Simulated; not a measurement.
# Lattice dynamics of ScC (Fm-3m)

Aim: the vibrations of ScC (Fm-3m), their spectra, and whether the structure is stable.

Method: DFT PBEsol, scalar-relativistic, plane waves, PAW; PAW set soft_1.

### 1. The starting structure

Symmetry: Fm-3m, No. 225, cubic system. The conventional cell has a = 4.686 Å, b = 4.686 Å, c = 4.686 Å, α = 90.00°, β = 90.00°, γ = 90.00°. Nearest to Sc lie 6 C at 2.34 Å. Nearest to C lie 6 Sc at 2.34 Å. Farther neighbours are not listed.

### 2. Relaxation

Harmonic phonons are second derivatives at a point where the forces vanish, and they are wanted at zero stress, so atoms and cell are relaxed first.

input.yaml

```yaml
crystal:
  lattice:
    - [0.0, 2.342873, 2.342873]
    - [2.342873, 0.0, 2.342873]
    - [2.342873, 2.342873, 0.0]
  atoms:
    - { symbol: Sc, position: [0.0, 0.0, 0.0] }
    - { symbol: C, position: [0.5, 0.5, 0.5] }
kpoints:
  mp_grid: { grid: [16, 16, 16] }
hamiltonian:
  xc: pbesol
  pseudopotentials: { kind: paw, paw: { folder: soft_1 }, xc_functional: pbe }
scf:
  occupations: { method: gaussian, width: 0.1 }
output:
  forces: true
  stress: true
  eigenvalues: true
  write_density: true
  write_potential: true
  elf: true
  volumetric_format: npy
relax:
  adjacent_minimum: "off"
  f_tol: 0.005
  max_steps: 80
  cell: { stress_tol: 0.05 }
```

On the command line:

```
$ dft run input.yaml --threads 4 --pin off --max-ram 10240MiB --backend cpu --events-out ev --progress --plain --runs-dir out
```

Numbers of over 12 decimals in the logs are rounded to 6 here.

The program printed:

```text
Engine: dft, aarch64-unknown-linux-gnu
Pseudopotentials: kind: paw
Pseudopotential: Sc, paw, valence charge 11, recommended cutoff 420 eV (normal), soft_1/Sc.paw
Pseudopotential: C, paw, valence charge 4, recommended cutoff 420 eV (normal), soft_1/C.paw
Functional definition: PBEsol
  exchange = pbesol_x
  correlation = pbesol_c
Crystal: 2 atoms, lattice volume = 25.720 Å³
Basis set: ecut = 420 eV, 531 PW (Γ), exchange–correlation on 48×48×48 points (8 copies of the dense FFT grid, shifted against one another)
Bands: 12, of which v1, the nominal top of the filled ones, is band 8 counted from 1 (7 counted from 0)
Symmetry: 48 space group operations
Space group: Fm-3m (ITA 225), of the structure as read, at distance tolerance 3.0e-5 Å
k-points: 145 of 4096
Non-local potential: Sc, projectors of the file, l = 0: 3, l = 1: 2, l = 2: 3, l = 3: 1
Non-local potential: C, projectors of the file, l = 0: 2, l = 1: 2, l = 2: 1
PAW form: soft (Blöchl's): semilocal exchange-correlation on the pseudo side does not see the compensation charge
PAW frozen core: Sc, regenerated for the run's functional, and the local potential with it (the file was generated under x = pbe(κ = 0.804, μ = 0.219515), c = pbe(β = 0.066725))
PAW frozen core: C, regenerated for the run's functional, and the local potential with it (the file was generated under x = pbe(κ = 0.804, μ = 0.219515), c = pbe(β = 0.066725))
PAW one-centre angular grid: Sc, 590 points (default); XC on 64 Gauss nodes
PAW one-centre angular grid: C, 110 points (default); XC on 64 Gauss nodes
Initial density: superposition of atomic densities (chi_scale 0.1, normalization cell, long waves kept (reshape's long-wave potential 0.00 eV rms))
Initial wavefunctions: pseudopotential atomic-orbital guess
Functional: x = pbesol(κ = 0.804, μ = 0.123457), c = pbesol(β = 0.046)
SCF iter   1: F=—  HF=-2358.618184 eV  |F-HF|=—  |Δ(HF+E_count)|=         —  Δρ=4.92e-2  dr2=8.98e-1  ethr=3.10e-3  ⟨swp⟩=4.1  Hψ=8026  notcnv=0
preconditioner: auto → none  [metal: Δε(μ)=0.023 eV  Ē_g=18.571 eV  σ=0.100 eV  W_gap=0.13  n_scr=8 (ndim 8)  ℏωp=26.4 eV  f_vac=0.000  D(μ)=1.32/eV (n_scr^D=14)  sad-step TF]
SCF iter   2: F=—  HF=-2358.523431 eV  |F-HF|=—  |Δ(HF+E_count)|=   9.48e-2  Δρ=3.27e-2  dr2=4.05e-1  ethr=3.10e-3  ⟨swp⟩=1.0  Hψ=2905  notcnv=0
SCF iter   3: F=—  HF=-2358.439518 eV  |F-HF|=—  |Δ(HF+E_count)|=   8.39e-2  Δρ=2.95e-3  dr2=1.11e-3  ethr=2.70e-3  ⟨swp⟩=2.0  Hψ=2788  notcnv=0
SCF iter   4: F=—  HF=-2358.439437 eV  |F-HF|=—  |Δ(HF+E_count)|=   8.06e-5  Δρ=4.29e-4  dr2=2.24e-5  ethr=7.37e-6  ⟨swp⟩=2.2  Hψ=3253  notcnv=0  defer=9
SCF iter   5: F=—  HF=-2358.439471 eV  |F-HF|=—  |Δ(HF+E_count)|=   3.33e-5  Δρ=6.85e-5  dr2=5.32e-7  ethr=1.49e-7  ⟨swp⟩=2.9  Hψ=2731  notcnv=0  defer=27
SCF iter   6: F=-2358.439471 eV  HF=-2358.439471 eV  |F-HF|=2.73e-9  |Δ(HF+E_count)|=   5.02e-7  Δρ=4.59e-6  dr2=6.20e-9  ethr=6.67e-10  ⟨swp⟩=8.4  Hψ=10610  notcnv=0
SCF 1 converged in 6 iterations: F = -2358.439471 eV  dr2 = 6.20e-9
  greatest PAW one-centre occupation: 0.998 electrons in one spin orbital (limit 2), on the Sc atom at site 0 (counted from 0), in its partial waves of l = 0
relax step   1: F+E_penalty+E_count = -2358.43947121 eV  Δ(F+E_penalty+E_count) = +0.000e0 eV  max|allowed force component| = 2.261e-29 eV/Å  Δτ_max = 0.0000 Å  P = -5.161 GPa  Ω = 25.720 Å³  (6 SCF iters, dr2 threshold 1.00e-7 eV, accepted)
Crystal: 2 atoms, lattice volume = 24.666 Å³
Initial density: handed on by an earlier stage of this run
Initial wavefunctions: those handed on with the density
iter 1 solved again at ethr=3.52e-5 eV; its pass at ethr=3.10e-3 eV (dr2=5.28e-3 eV) is discarded
SCF iter   1: F=—  HF=-2358.454630 eV  |F-HF|=—  |Δ(HF+E_count)|=         —  Δρ=4.05e-3  dr2=5.30e-3  ethr=3.52e-5  ⟨swp⟩=1.0  Hψ=12101  notcnv=0
preconditioner: auto → none  [metal: Δε(μ)=0.025 eV  Ē_g=18.606 eV  σ=0.100 eV  W_gap=0.14  n_scr=8 (ndim 8)  ℏωp=27.0 eV  f_vac=0.000  D(μ)=1.25/eV (n_scr^D=14)]
SCF iter   2: F=—  HF=-2358.453366 eV  |F-HF|=—  |Δ(HF+E_count)|=   1.26e-3  Δρ=9.93e-4  dr2=3.23e-4  ethr=3.52e-5  ⟨swp⟩=2.0  Hψ=2164  notcnv=0
SCF iter   3: F=—  HF=-2358.453291 eV  |F-HF|=—  |Δ(HF+E_count)|=   7.49e-5  Δρ=1.58e-4  dr2=4.12e-6  ethr=2.15e-6  ⟨swp⟩=2.0  Hψ=2151  notcnv=0
SCF iter   4: F=—  HF=-2358.453292 eV  |F-HF|=—  |Δ(HF+E_count)|=   9.59e-7  Δρ=2.34e-5  dr2=4.08e-8  ethr=2.75e-8  ⟨swp⟩=2.5  Hψ=2428  notcnv=0
iter 5 did not close the SCF: its close was put off for the readings that it lacked (scf_convergence_deferred on its scf_iter line)
SCF iter   5: F=-2358.453292 eV  HF=-2358.453292 eV  |F-HF|=2.90e-10  |Δ(HF+E_count)|=   4.39e-8  Δρ=2.05e-6  dr2=3.07e-10  ethr=2.72e-10  ⟨swp⟩=2.8  Hψ=2696  notcnv=0
SCF iter   6: F=-2358.453292 eV  HF=-2358.453292 eV  |F-HF|=1.14e-11  |Δ(HF+E_count)|=  3.23e-10  Δρ=2.66e-7  dr2=1.36e-11  ethr=2.05e-12  ⟨swp⟩=3.3  Hψ=6928  notcnv=0
SCF 2 converged in 6 iterations: F = -2358.453292 eV  dr2 = 1.36e-11
relax step   2: F+E_penalty+E_count = -2358.45329204 eV  Δ(F+E_penalty+E_count) = -1.382e-2 eV  max|allowed force component| = 2.630e-30 eV/Å  Δτ_max = 0.0000 Å  P = +1.403 GPa  Ω = 24.666 Å³  energy of the carried Pulay correction = +7.159e-4 eV  (6 SCF iters, dr2 threshold 2.00e-7 eV, accepted)
Crystal: 2 atoms, lattice volume = 24.884 Å³
iter 1 solved again at ethr=1.76e-6 eV; its pass at ethr=3.10e-3 eV (dr2=2.64e-4 eV) is discarded
SCF iter   1: F=—  HF=-2358.454105 eV  |F-HF|=—  |Δ(HF+E_count)|=         —  Δρ=8.80e-4  dr2=2.54e-4  ethr=1.76e-6  ⟨swp⟩=1.0  Hψ=10564  notcnv=0
preconditioner: auto → none  [metal: Δε(μ)=0.024 eV  Ē_g=18.568 eV  σ=0.100 eV  W_gap=0.13  n_scr=8 (ndim 8)  ℏωp=26.8 eV  f_vac=0.000  D(μ)=1.27/eV (n_scr^D=14)]
SCF iter   2: F=—  HF=-2358.454045 eV  |F-HF|=—  |Δ(HF+E_count)|=   5.92e-5  Δρ=2.17e-4  dr2=1.56e-5  ethr=1.69e-6  ⟨swp⟩=2.0  Hψ=2159  notcnv=0
SCF iter   3: F=—  HF=-2358.454042 eV  |F-HF|=—  |Δ(HF+E_count)|=   3.04e-6  Δρ=3.41e-5  dr2=1.96e-7  ethr=1.04e-7  ⟨swp⟩=2.0  Hψ=2151  notcnv=0
iter 4 did not close the SCF: its close was put off for the readings that it lacked (scf_convergence_deferred on its scf_iter line)
SCF iter   4: F=-2358.454042 eV  HF=-2358.454042 eV  |F-HF|=1.78e-9  |Δ(HF+E_count)|=   3.06e-8  Δρ=5.08e-6  dr2=2.00e-9  ethr=1.31e-9  ⟨swp⟩=2.6  Hψ=2452  notcnv=0
iter 5 did not close the SCF: its close was put off for the readings that it lacked (scf_convergence_deferred on its scf_iter line)
SCF iter   5: F=-2358.454042 eV  HF=-2358.454042 eV  |F-HF|=1.59e-11  |Δ(HF+E_count)|=   2.03e-9  Δρ=4.47e-7  dr2=1.33e-11  ethr=1.33e-11  ⟨swp⟩=2.8  Hψ=2716  notcnv=0
SCF iter   6: F=-2358.454042 eV  HF=-2358.454042 eV  |F-HF|=4.55e-13  |Δ(HF+E_count)|=  1.77e-11  Δρ=5.45e-8  dr2=5.55e-13  ethr=1.00e-12  ⟨swp⟩=3.5  Hψ=6336  notcnv=0
SCF 3 converged in 6 iterations: F = -2358.454042 eV  dr2 = 5.55e-13
relax step   3: F+E_penalty+E_count = -2358.45404238 eV  Δ(F+E_penalty+E_count) = -7.503e-4 eV  max|allowed force component| = 2.350e-30 eV/Å  Δτ_max = 0.0000 Å  P = -0.068 GPa  Ω = 24.884 Å³  energy of the carried Pulay correction = +5.654e-4 eV  (6 SCF iters, dr2 threshold 2.00e-7 eV, accepted)
[...]
relax step   4: F+E_penalty+E_count = -2358.45405152 eV  Δ(F+E_penalty+E_count) = -9.143e-6 eV  max|allowed force component| = 3.287e-30 eV/Å  Δτ_max = 0.0000 Å  P = -0.001 GPa  Ω = 24.874 Å³  energy of the carried Pulay correction = +5.724e-4 eV  (7 SCF iters, accepted)
Initial wavefunctions: pseudopotential atomic-orbital guess (no wavefunctions were taken with the density)
iter 1 solved again at ethr=1.39e-9 eV; its pass at ethr=3.10e-3 eV (dr2=2.09e-7 eV) is discarded
SCF iter   1: F=—  HF=-2358.453578 eV  |F-HF|=—  |Δ(HF+E_count)|=         —  Δρ=5.75e-5  dr2=1.11e-7  ethr=1.39e-9  ⟨swp⟩=3.0  Hψ=13211  notcnv=0
SCF iter   2: F=—  HF=-2358.453579 eV  |F-HF|=—  |Δ(HF+E_count)|=   5.21e-7  Δρ=2.84e-5  dr2=2.01e-8  ethr=7.38e-10  ⟨swp⟩=2.0  Hψ=2182  notcnv=0
SCF iter   3: F=—  HF=-2358.453579 eV  |F-HF|=—  |Δ(HF+E_count)|=   8.70e-8  Δρ=3.39e-6  dr2=3.42e-10  ethr=1.34e-10  ⟨swp⟩=2.0  Hψ=2223  notcnv=0
iter 4 did not close the SCF: its close was put off for the readings that it lacked (scf_convergence_deferred on its scf_iter line)
SCF iter   4: F=-2358.453579 eV  HF=-2358.453579 eV  |F-HF|=2.73e-12  |Δ(HF+E_count)|=   1.27e-9  Δρ=2.29e-7  dr2=3.48e-12  ethr=2.28e-12  ⟨swp⟩=2.4  Hψ=2463  notcnv=0
iter 5 did not close the SCF: its close was put off for the readings that it lacked (scf_convergence_deferred on its scf_iter line)
SCF iter   5: F=-2358.453579 eV  HF=-2358.453579 eV  |F-HF|=0.00e0  |Δ(HF+E_count)|=  2.73e-12  Δρ=5.00e-8  dr2=1.91e-13  ethr=1.00e-12  ⟨swp⟩=1.0  Hψ=1740  notcnv=0
iter 6 did not close the SCF: its close was put off for the readings that it lacked (scf_convergence_deferred on its scf_iter line)
SCF iter   6: F=-2358.453579 eV  HF=-2358.453579 eV  |F-HF|=0.00e0  |Δ(HF+E_count)|=    0.00e0  Δρ=4.16e-9  dr2=4.57e-15  ethr=1.00e-12  ⟨swp⟩=1.0  Hψ=1740  notcnv=0
iter 7 did not close the SCF: its close was put off for the readings that it lacked (scf_convergence_deferred on its scf_iter line)
SCF iter   7: F=-2358.453579 eV  HF=-2358.453579 eV  |F-HF|=9.09e-13  |Δ(HF+E_count)|=    0.00e0  Δρ=6.08e-10  dr2=6.32e-17  ethr=1.00e-12  ⟨swp⟩=1.0  Hψ=1740  notcnv=0
SCF iter   8: F=-2358.453579 eV  HF=-2358.453579 eV  |F-HF|=4.55e-13  |Δ(HF+E_count)|=    0.00e0  Δρ=3.24e-10  dr2=3.50e-17  ethr=1.00e-12  ⟨swp⟩=1.4  Hψ=4159  notcnv=0
SCF 5 converged in 8 iterations: F = -2358.453579 eV  dr2 = 3.50e-17
relax step   5: F+E_penalty+E_count = -2358.45357884 eV  Δ(F+E_penalty+E_count) = +4.727e-4 eV  max|allowed force component| = 2.539e-30 eV/Å  Δτ_max = 0.0000 Å  P = -0.035 GPa  Ω = 24.874 Å³  stress off target by 3.54e-2 GPa  SCF on the basis re-selected at this cell (its energy is not comparable with the rows above)  (8 SCF iters)
basis re-selected at this cell: Δ(F+E_penalty+E_count) = +4.727e-4 eV, ΔP = -0.035 GPa vs the last step (what re-selecting the basis moved, of the pressure what is left beyond the Pulay correction that the steps carried, after the strain that the cell walked since its last selection, with what the two solves' SCF thresholds leave and, on support functions, any second-order correction that the steps lacked; it is no m [...]
SCF converged after 8 iterations
Free energy (F): -2358.453579 eV
Harris-Foulkes:  -2358.453579 eV  (|F-HF|=4.55e-13)
Internal energy: -2358.447261 eV  (E = F + TS)
E sigma→0 (E₀):  -2358.450420 eV
Entropy (-TS):   -0.006318 eV (-3.159 meV/atom)
Fermi energy:    10.564474 eV
--- Per-component energies (eV) ---
  E_band       = -113.906830
  E_kinetic    = 292.180057
  E_local      = -765.317010  (includes V_loc(G=0)·N_el)
  E_nonlocal   = 165.934327
  E_hartree    = 267.532175
  E_xc         = -132.319706
  E_vxc        = -163.615703  (∫ρ·V_xc dr)
  E_paw        = -1061.643152  (= ΣΔE_a)
  E_vpaw       = -178.152907  (= ΣTr[D̂ρ^β])
  E_aug_tail   = 0.000056  (compensation charges beyond the density's cutoff)
  E_ewald      = -1124.964134
  E_core_change = 0.150126  (= ΣΔE_core)
  E_smearing   = -0.006318  (= −TS)
  E_closure    = 0.000000  (closes the sum)
  Σ components = -2358.453579   (vs F -2358.453579, Δ=0.00e0)
--- Forces (eV/Å), atoms counted from 1 ---
  atom   1  Sc    -0.00000000     0.00000000     0.00000000
  atom   2  C      0.00000000    -0.00000000    -0.00000000
  max |Σ_I F_I| component: 4.39e-30 eV/Å
--- Stress (GPa, compression-positive) ---
       -0.035376      -0.000000      -0.000000
       -0.000000      -0.035376      -0.000000
       -0.000000      -0.000000      -0.035376
  P = ⅓ Tr σ = -0.0354 GPa (-0.354 kbar)
--- Band table (eV; the first three rows and the last of 145) ---
  k-point 0: bands = [... 4 lower, 0.2298, 12.7767, 12.7767, 12.7767, 13.6794, 13.6794, 13.6794, 14.8307]
  k-point 1: bands = [... 4 lower, 0.3054, 12.2902, 12.4239, 12.4239, 13.8069, 13.8069, 13.9663, 15.1836]
  k-point 2: bands = [... 4 lower, 0.5263, 11.3979, 11.7880, 11.7880, 14.0417, 14.0417, 14.3338, 15.9567]
  k-point 144: bands = [... 4 lower, 2.4772, 9.1979, 9.1979, 9.5322, 15.2369, 15.2369, 16.6812, 17.6548]
--- Relaxed structure (4 steps of the walk, 4 accepted, 1 SCFs on fresh bases) ---
  F+E_penalty+E_count = -2358.45357884 eV   max|allowed force component| = 2.539e-30 eV/Å   (the final SCF, on the basis selected at the relaxed cell)
  cell:  # Å, volume = 24.8740 Å³
    - [0, 2.316889, 2.316889]
    - [2.316889, 0, 2.316889]
    - [2.316889, 2.316889, 0]
  atoms:
    - { symbol: Sc, position: [0, 0, 0] }
    - { symbol: C, position: [0.5, 0.5, 0.5] }
```

Elapsed: 4.4 s, on 4 threads of Arm Neoverse V1, shared host; peak memory 0.34 GiB.

Step by step:

| step | energy less that of the first step (eV) | largest force component (eV/Å) | pressure (GPa) | volume (Å³) |
| --- | --- | --- | --- | --- |
| 1 | 0.0000 | 0.0000 | -5.16 | 25.72 |
| 2 | -0.0138 | 0.0000 | 1.40 | 24.67 |
| 3 | -0.0146 | 0.0000 | -0.07 | 24.88 |
| 4 | -0.0146 | 0.0000 | 0.00 | 24.87 |
| 5* | -0.0141 | 0.0000 | -0.04 | 24.87 |

Relaxation steps marked * repeat the geometry before them on a plane-wave basis chosen anew for their cell, so energy and pressure can jump there.

The run keeps the 48 symmetry operations that it works with, so distortions that break them were not tested.

| conventional cell, symmetrised | before | after | change |
| --- | --- | --- | --- |
| a (Å) | 4.686 | 4.634 | -1.1 % |
| b (Å) | 4.686 | 4.634 | -1.1 % |
| c (Å) | 4.686 | 4.634 | -1.1 % |
| volume (Å³/atom) | 12.86 | 12.44 | -3.3 % |

The relaxed structure:

```xyz
2
Lattice="0.0000 2.3169 2.3169 2.3169 0.0000 2.3169 2.3169 2.3169 0.0000" Properties=species:S:1:pos:R:3 pbc="T T T"
Sc    0.0000    0.0000    0.0000
C     2.3169    2.3169    2.3169
```

Numbers from this step:

| Item | Value |
| --- | --- |
| pressure | -0.03538 GPa |
| volume per atom | 12.44 Å³ |
| gap on the k-mesh | 0 eV |

ELF in the ac plane of the conventional cell at fractional y = 0.000, with atoms of Sc and C within 0.2 Å of it. It is the smooth field of the valence electrons, not physical close to the nuclei.

Values, 14 rows by 14 columns, each cell a mean:
```
0.33 0.61 0.51 0.22 0.64 0.76 0.44 0.31 0.66 0.77 0.39 0.30 0.64 0.43
0.67 0.58 0.25 0.17 0.58 0.78 0.76 0.74 0.79 0.73 0.35 0.15 0.43 0.64
0.35 0.21 0.10 0.16 0.40 0.58 0.64 0.64 0.62 0.51 0.25 0.10 0.15 0.30
0.40 0.38 0.32 0.21 0.16 0.17 0.22 0.25 0.20 0.15 0.16 0.25 0.35 0.39
0.77 0.76 0.65 0.32 0.10 0.25 0.51 0.57 0.40 0.15 0.15 0.51 0.73 0.77
0.56 0.73 0.76 0.38 0.21 0.58 0.61 0.55 0.63 0.40 0.20 0.62 0.79 0.66
0.13 0.56 0.77 0.40 0.35 0.67 0.33 0.15 0.55 0.57 0.25 0.64 0.74 0.31
0.31 0.66 0.77 0.39 0.30 0.64 0.43 0.33 0.61 0.51 0.22 0.64 0.76 0.44
0.74 0.79 0.73 0.35 0.15 0.43 0.64 0.67 0.58 0.25 0.17 0.58 0.78 0.76
0.64 0.62 0.51 0.25 0.10 0.15 0.30 0.35 0.21 0.10 0.16 0.40 0.58 0.64
0.25 0.20 0.15 0.16 0.25 0.35 0.39 0.40 0.38 0.32 0.21 0.16 0.17 0.22
0.57 0.40 0.15 0.15 0.51 0.73 0.77 0.77 0.76 0.65 0.32 0.10 0.25 0.51
0.55 0.63 0.40 0.20 0.62 0.79 0.66 0.56 0.73 0.76 0.38 0.21 0.58 0.61
0.15 0.55 0.57 0.25 0.64 0.74 0.31 0.13 0.56 0.77 0.40 0.35 0.67 0.33
```
Columns run along a (4.6 Å), rows up along c (4.6 Å), edges of the conventional cell, whose origin can differ from the input's. Atoms in or near the plane, at fractional coordinates: Sc at (0.00, 0.00), Sc at (0.50, 0.50), C at (0.50, 0.00), C at (0.00, 0.50).

Electrostatic potential energy in the ac plane of the conventional cell at fractional y = 0.000, with atoms of Sc and C within 0.2 Å of it. With pseudopotentials it is smooth inside the atoms' cores, unlike the true potential.

Ten even steps from '0' (-50 eV) to '9' (13 eV), each cell a mean:
```
02689610389741
35799965799864
78999999999987
99999988999999
89999765689998
25998521369973
02897300158950
03897410268961
57998643579996
99999877899999
89999999999998
56899988999976
13699732599852
01589500289730
```
Columns run along a (4.6 Å; values clipped at the 3rd and 97th percentile), rows up along c (4.6 Å), edges of the conventional cell, whose origin can differ from the input's. Atoms in or near the plane, at fractional coordinates: Sc at (0.00, 0.00), Sc at (0.50, 0.50), C at (0.50, 0.00), C at (0.00, 0.50).

Valence density in the ac plane of the conventional cell at fractional y = 0.000, with atoms of Sc and C within 0.2 Å of it. It is the smooth field of the valence electrons, not physical close to the nuclei.

Ten even steps from '0' (0.1 e/Å³) to '9' (8.5 e/Å³), each cell a mean:
```
85100111100037
32000011000013
00000000000000
00000000000000
00000011000000
11000256300001
11000389610011
11000378510011
10000133200001
00000000000000
00000000000000
10000000000001
63000011100025
96100111100038
```
Columns run along a (4.6 Å), rows up along c (4.6 Å), edges of the conventional cell, whose origin can differ from the input's. Atoms in or near the plane, at fractional coordinates: Sc at (0.00, 0.00), Sc at (0.50, 0.50), C at (0.50, 0.00), C at (0.00, 0.50).

In this step the volume went from 12.86 to 12.44 Å³/atom.

### 3. Relaxing to small forces for the phonons

Phonons need a cell at rest on their own settings, so the relaxation is repeated with tight tolerances on forces and stress, using the mesh and the filling of the phonon run that follows.

input.yaml, the sections that differ from step 2:

```yaml
crystal:
  lattice:
    - [0.0, 2.3168891368, 2.3168891368]
    - [2.3168891368, 0.0, 2.3168891368]
    - [2.3168891368, 2.3168891368, 0.0]
  atoms:
    - { symbol: Sc, position: [0.0, 0.0, 0.0] }
    - { symbol: C, position: [0.5, 0.5, 0.5] }
scf:
  occupations: { method: methfessel_paxton, width: 0.2 }
output:
  forces: true
  stress: true
  eigenvalues: true
relax:
  adjacent_minimum: "off"
  f_tol: 0.001
  max_steps: 60
  cell: { stress_tol: 0.01 }
# kpoints, hamiltonian: as in step 2
```

The program printed:

```text
[...]
Crystal: 2 atoms, lattice volume = 24.874 Å³
Basis set: ecut = 420 eV, 531 PW (Γ), exchange–correlation on 48×48×48 points (8 copies of the dense FFT grid, shifted against one another)
Bands: 12, of which v1, the nominal top of the filled ones, is band 8 counted from 1 (7 counted from 0)
Symmetry: 48 space group operations
[...]
k-points: 145 of 4096
[...]
k-point 144: bands = [... 4 lower, 2.4818, 9.2032, 9.2032, 9.5371, 15.2443, 15.2443, 16.6899, 17.6644]
--- Relaxed structure (3 steps of the walk, 3 accepted, 1 SCFs on fresh bases) ---
[...]
cell:  # Å, volume = 24.8634 Å³
    - [0, 2.316559, 2.316559]
    - [2.316559, 0, 2.316559]
    - [2.316559, 2.316559, 0]
  atoms:
    - { symbol: Sc, position: [0, 0, 0] }
    - { symbol: C, position: [0.5, 0.5, 0.5] }
[key lines of the parts left out:]
SCF converged after 4 iterations
Free energy (F): -2358.450032 eV
Fermi energy:    10.568247 eV
P = ⅓ Tr σ = -0.0006 GPa (-0.006 kbar)
```

It took 2.9 s on 4 threads; peak memory 0.31 GiB; 10 s of CPU time.

Little changed from the start: no atom moved by 0.005 Å and no cell edge by 0.1 %.

This step gave:

```
pressure        : -5.58e-4 GPa
volume per atom : 12.43 Å³
```

The forces vanish by symmetry and the pressure is -0.001 GPa, within the tolerances set. The cell now holds 12.43 Å³/atom.

(Part 1 of 2 ends here.)

[Logs are printed without paths, hosts, clocks, repeated set-up lines and the standing remarks that a program may print on its own settings, such as how far it seeks lower states.]

[Hosts, paths, dates, database ids (printed as entryN), source tags and the programs' standing remarks are cut or masked in the printed files.]
